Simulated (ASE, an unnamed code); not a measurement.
## How settings change the result for Zhiqinite (Fddd), TiSi2 (72 atoms)

One fixed geometry of Zhiqinite (Fddd), TiSi2 (72 atoms) is solved on a ladder of settings. A setting counts as converged where the r.m.s. difference of forces stays under 1 % of the r.m.s. force.

Main program and level: unnamed code; Kohn-Sham DFT, PBE, PAW (set soft_2), plane waves.

This is a report of a sequence of runs, with most program output left out.

The database entry behind the starting cell is an old determination (1939), so it need not match the best structure at ambient conditions.

### 1. Starting point

The cell holds 72 atoms: 24 Ti and 48 Si. Cell: a = 14.319 Å, b = 8.236 Å, c = 8.523 Å, α = 90.0°, β = 90.0°, γ = 90.0°. It derives from TiSi2 (Fddd), repeated 3×1×1. TiSi2, space group Fddd, structure from the Crystallography Open Database, 3 x 1 x 1 conventional cells; every coordinate displaced by a Gaussian of 0.06 Å.

### 2. Plane-wave single point

This run is the reference for what follows, at a cutoff of 420 eV.

input.yaml reads:

```yaml
crystal:
  lattice:
    - [14.319, 0.0, 0.0]
    - [0.0, 8.236, 0.0]
    - [0.0, 0.0, 8.523]
  atoms:
    - { symbol: Ti, position: [0.24474, 0.25387, 0.25648] }
    - { symbol: Ti, position: [0.08873, 0.75132, 0.2396] }
    - { symbol: Ti, position: [0.08211, 0.24631, 0.74464] }
    - { symbol: Ti, position: [0.2518, 0.7519, 0.7556] }
    - { symbol: Ti, position: [0.16381, 0.99635, 0.01276] }
    - { symbol: Ti, position: [0.99575, 0.4944, 0.00644] }
    - { symbol: Ti, position: [0.00027, 0.01297, 0.51401] }
    - { symbol: Ti, position: [0.16493, 0.51266, 0.49057] }
[... 60 atom lines left out ...]
    - { symbol: Si, position: [0.84041, 0.15312, 0.50178] }
    - { symbol: Si, position: [0.66985, 0.33199, 0.49447] }
    - { symbol: Si, position: [0.67009, 0.15759, 0.00556] }
    - { symbol: Si, position: [0.83518, 0.33147, 0.99769] }
kpoints:
  mp_grid: { grid: [1, 2, 2] }
hamiltonian:
  xc: pbe
scf:
  occupations: { method: gaussian, width: 0.05 }
output:
  forces: true
  stress: true
  populations: intrinsic
  dos:
    method: { smearing: { sigma: 0.08 } }
    de: 0.1
    projected: { site_lists: { Si: [Si], Ti: [Ti] } }
  eigenvalues: true
  write_density: true
  write_potential: true
  volumetric_format: npy
```

The run is started by

```
$ dft run input.yaml --threads 8 --pin off --max-ram 15872MiB --backend cpu --events-out ev --progress --plain --runs-dir out
```

Elapsed: 32 s, on 8 threads of Arm Neoverse V2, shared host; peak memory 6.2 GiB.

Numbers from this run:

```
free energy                             : -90546.1665 eV
free energy per atom                    : -1257.5856 eV/atom
SCF cycles                              : 7
pressure                                : 3.827 GPa
r.m.s. force component                  : 0.6983 eV/Å
longest force                           : 2.745 eV/Å
Fermi energy                            : 12.56 eV
levels partly filled by over 2 per cent : 8
```

The r.m.s. force component of 0.70 eV/Å and the pressure of 3.8 GPa set the scale for the differences below.

### 3. JTH PAW set (1230 eV)

Another set of potentials is tried, to see how much of the result hangs on them. Both sets freeze the same number of core electrons. Besides, the cutoff goes from 420 to 1230 eV.

This step: Kohn-Sham DFT, PBE, PAW (jth set), plane waves (unnamed code).

input.yaml, the sections that differ from step 2:

```yaml
hamiltonian:
  xc: pbe
  pseudopotentials: { kind: paw, source: jth }
output:
  forces: true
  stress: true
  populations: true
  dos:
    method: { smearing: { sigma: 0.15 } }
    de: 0.1
    projected: { site_lists: { Si: [Si], Ti: [Ti] } }
  eigenvalues: true
# crystal, kpoints, scf: as in step 2
```

It took 2.5 min on 8 threads; peak memory 11 GiB; 19 min of CPU time.

The program notes that it cut back its work space to fit the memory limit. Further notices: radial quadrature taken.

Keys that differ from the reference: hamiltonian.pseudopotentials.kind = "paw" and hamiltonian.pseudopotentials.source = "jth".

Forces differ from the reference by 3.6 meV/Å r.m.s., 0.52 % of their size; the pressure by +0.16 GPa. It took 2.5 min and 10 cycles; the reference's time can't be set against it, since the two runs asked for unlike analyses.

### 4. Functional PBEsol

PBEsol restores the gradient expansion of exchange for slowly varying densities and usually gives shorter bonds in solids than PBE.

This step: Kohn-Sham DFT, PBEsol, PAW (set soft_2), plane waves (unnamed code).

Changes to input.yaml since step 3:

```diff
@@ -10,4 +10,3 @@
 hamiltonian:
-  xc: pbe
-  pseudopotentials: { kind: paw, source: jth }
+  xc: pbesol
 scf:
```

It took 30 s on 8 threads; peak memory 6.3 GiB.

Forces differ from the reference by 20 meV/Å r.m.s., 2.9 % of their size; the pressure by -4.1 GPa.

### 5. Accuracy low

The program's preset is set to low. The cutoff stays at 420 eV, so this doesn't test the plane-wave basis.

This step: Kohn-Sham DFT, PBE, PAW (set soft_2), plane waves (unnamed code).

Changes to input.yaml since step 4:

```diff
@@ -10,3 +10,3 @@
 hamiltonian:
-  xc: pbesol
+  xc: pbe
 scf:
@@ -22 +22,2 @@
   eigenvalues: true
+accuracy: low
```

The job ended after 30 s (8 threads; peak memory 6.2 GiB; 3.8 min of CPU time).

Forces differ from the reference by 0 meV/Å r.m.s., 0 % of their size. The change had no effect here: energy, forces and cycles are those of the reference.

### 6. Support functions high

The cell is solved in localised support functions. The level high gives here a grid of 90×48×48 points and a radius of 4.44 Å.

This step: Kohn-Sham DFT, PBE, PAW (set soft_2), localised support functions (high) (unnamed code).

input.yaml, the sections that differ from step 5:

```yaml
scf:
  occupations: { method: gaussian, width: 0.05 }
  eigensolver: { kind: { support_functions: { accuracy: high } } }
  max_iter: 150
output:
  forces: true
  stress: true
  eigenvalues: true
# crystal, kpoints, hamiltonian: as in step 5
# accuracy: removed
```

The job ended after 2.4 min (8 threads; peak memory 4.4 GiB).

The program notes that the band table was not solved further than the SCF left it and it switched symmetry off.

Keys that differ from the reference: support_functions.accuracy = "high" and scf.max_iter = 150.

Forces differ from the reference by 0.14 meV/Å r.m.s., 0.020 % of their size, well within a tolerance of 1 %; the energy by -0.91 meV/atom. It took 2.4 min and 11 cycles; the reference's time can't be set against it, since the two runs asked for unlike analyses.

### 7. K-mesh 2×3×3

Large cells are often run on few k-points; this run checks whether the reference had enough.

This step: Kohn-Sham DFT, PBE, PAW (set soft_2), plane waves (unnamed code).

input.yaml, the sections that differ from step 6:

```yaml
kpoints:
  mp_grid: { grid: [2, 3, 3] }
scf:
  occupations: { method: gaussian, width: 0.05 }
output:
  forces: true
  stress: true
  populations: true
  dos:
    method: { smearing: { sigma: 0.15 } }
    de: 0.1
    projected: { site_lists: { Si: [Si], Ti: [Ti] } }
  eigenvalues: true
# crystal, hamiltonian: as in step 6
```

Elapsed: 2.1 min, on 8 threads; peak memory 11 GiB; 15 min of CPU time.

Forces differ from the reference by 50 meV/Å r.m.s., 7.1 % of their size, far over a tolerance of 1 %; the energy by -14 meV/atom and the pressure by +0.12 GPa. It took 2.1 min and 7 cycles; the reference's time can't be set against it, since the two runs asked for unlike analyses. This is the tighter run, so the reference isn't converged in this setting (nor is this run shown to be).

### 8. Functional BLYP

BLYP pairs Becke exchange with LYP correlation, a common choice for molecules and liquids; it tends to underbind solids.

This step: Kohn-Sham DFT, BLYP, PAW (set soft_2), plane waves (unnamed code).

Changes to input.yaml since step 7:

```diff
@@ -8,5 +8,5 @@
 kpoints:
-  mp_grid: { grid: [2, 3, 3] }
+  mp_grid: { grid: [1, 2, 2] }
 hamiltonian:
-  xc: pbe
+  xc: blyp
 scf:
```

It took 31 s on 8 threads; peak memory 6.3 GiB; 3.9 min of CPU time.

Forces differ from the reference by 46 meV/Å r.m.s., 6.6 % of their size; the pressure by +6.9 GPa.

### 9. Cutoff 500 eV

The basis is enlarged, to see how much basis error the reference still holds. It goes from 420 to 500 eV.

This step: Kohn-Sham DFT, PBE, PAW (set soft_2), plane waves (unnamed code).

Changes to input.yaml since step 8:

```diff
@@ -10,3 +10,3 @@
 hamiltonian:
-  xc: blyp
+  xc: pbe
 scf:
@@ -16,3 +16,3 @@
   stress: true
-  populations: true
+  populations: intrinsic
   dos:
@@ -22 +22,3 @@
   eigenvalues: true
+basis:
+  ecutwfc: "500 eV"
```

It took 41 s on 8 threads; peak memory 7.9 GiB.

Forces differ from the reference by 0.11 meV/Å r.m.s., 0.015 % of their size, well within a tolerance of 1 %; the energy by -0.45 meV/atom.

### 10. Dispersion D4

Semilocal functionals miss long-range dispersion, so a term for it is added. Such a term doesn't depend on the density, so the levels stay.

This step: Kohn-Sham DFT, PBE+D4, PAW (set soft_2), plane waves (unnamed code).

Changes to input.yaml since step 9:

```diff
@@ -11,2 +11,3 @@
   xc: pbe
+  dispersion: d4
 scf:
@@ -16,3 +17,3 @@
   stress: true
-  populations: intrinsic
+  populations: true
   dos:
@@ -22,3 +23 @@
   eigenvalues: true
-basis:
-  ecutwfc: "500 eV"
```

Wall time 31 s (8 threads); peak memory 6.2 GiB.

Forces differ from the reference by 5.8 meV/Å r.m.s., 0.83 % of their size; the pressure by -4.5 GPa.

### 11. All settings compared

Differences are against the plane-wave reference (Kohn-Sham DFT, PBE, PAW (set soft_2), plane waves), whose r.m.s. force component is 0.698 eV/Å. Energies are set beside the reference only for runs with its functional, potentials and electron count. The program adds a Pulay correction for the finite basis to its stress, so pressure follows the cutoff otherwise than in a code without one. Times are for 8 threads of Arm Neoverse V2, shared host. The reference's time includes the DOS and grids, which some other runs skip.

```
                   run  Δ force, r.m.s. (meV/Å)  share of r.m.s. force (%)  Δ energy (meV/atom)  Δ pressure (GPa)  cycles     time  host memory (GiB)
             reference                        -                          -                    -                 -       7     32 s                6.2
 JTH PAW set (1230 eV)                     3.65                      0.522                    -             0.162      10  2.5 min                 11
     functional PBEsol                     20.3                       2.91                    -             -4.06       7     30 s                6.3
          accuracy low                        0                          0                    0                 0       7     30 s                6.2
support functions high                    0.138                     0.0198               -0.913           -0.0131      11  2.4 min                4.4
          k-mesh 2×3×3                     49.6                       7.10                -14.2              0.12       7  2.1 min                 11
       functional BLYP                     46.0                       6.58                    -              6.87       7     31 s                6.3
         cutoff 500 eV                    0.108                     0.0154               -0.455           -0.0064       7     41 s                7.9
         dispersion D4                     5.80                      0.831                    -             -4.49       7     31 s                6.2
```

### 12. What the reference run shows

The comparisons rest on this run, so its electronic structure is set out here.

Length of the force by element:

```
element  coordination  atoms  mean length of the force (eV/Å)  spread  least  most
     Si           all     48                            0.918   0.368  0.229  1.74
     Ti           all     24                             1.47   0.516  0.612  2.75
```

Intrinsic-atomic-orbital charges by element:

```
element  coordination  atoms  mean charge (e)  spread   least    most
     Si           all     48           -0.134  0.0128  -0.167  -0.112
     Ti           all     24            0.269  0.0263   0.214   0.319
```

States in the cell by windows of 1 eV, zero at the Fermi level; the larger projections on atomic orbitals stand beside the total:

```
from (eV)  to (eV)  total  Ti d  Si p  Si s
      -14      -13    0.0   0.0   0.0   0.0
      -13      -12    1.4   0.0   0.1   0.7
      -12      -11    9.0   0.1   1.7   4.8
      -11      -10   13.2   0.5   4.0   7.2
      -10       -9    9.8   0.5   3.3   5.1
       -9       -8   19.4   1.6   7.0   9.4
       -8       -7   16.5   1.9   6.2   7.3
       -7       -6   11.4   1.6   3.7   5.5
       -6       -5   19.9   2.4   9.3   6.7
       -5       -4   22.3   3.2  14.2   3.2
       -4       -3   27.6   4.8  16.9   3.6
       -3       -2   36.9   9.4  21.7   3.8
       -2       -1   53.4  22.3  26.4   2.3
       -1        0   46.5  29.1  13.9   1.3
        0        1   20.1  13.3   4.8   0.8
        1        2   33.9  24.0   5.7   2.0
        2        3   56.3  35.5  11.3   5.2
```

The curve was stored every 0.100 eV, coarse against its broadening of 0.08 eV, so these counts are rough.

The stored curve holds about 287 of the 480 electrons; the rest, give or take the few that broadening carries across the Fermi level, lie in deeper levels below its range.

The levels nearest the highest filled one (over half full), pooled over k-points and spins:

```
level less the highest filled one (eV)  occupation
                                -0.103        2.00
                               -0.0789        1.98
                               -0.0733        1.98
                               -0.0501        1.89
                               -0.0475        1.87
                                     0        1.13
                                0.0285       0.521
                                0.0496       0.215
                                0.0538       0.175
                                0.0559       0.157
                                0.0747       0.052
                                0.0884        0.02
```

(Part 1 of 2 ends here.)

[Logs are printed without paths, hosts, clocks, repeated set-up lines and the standing remarks that a program may print on its own settings, such as how far it seeks lower states.]

[Hosts, paths, dates, database ids (printed as entryN), source tags and the programs' standing remarks are cut or masked in the printed files.]
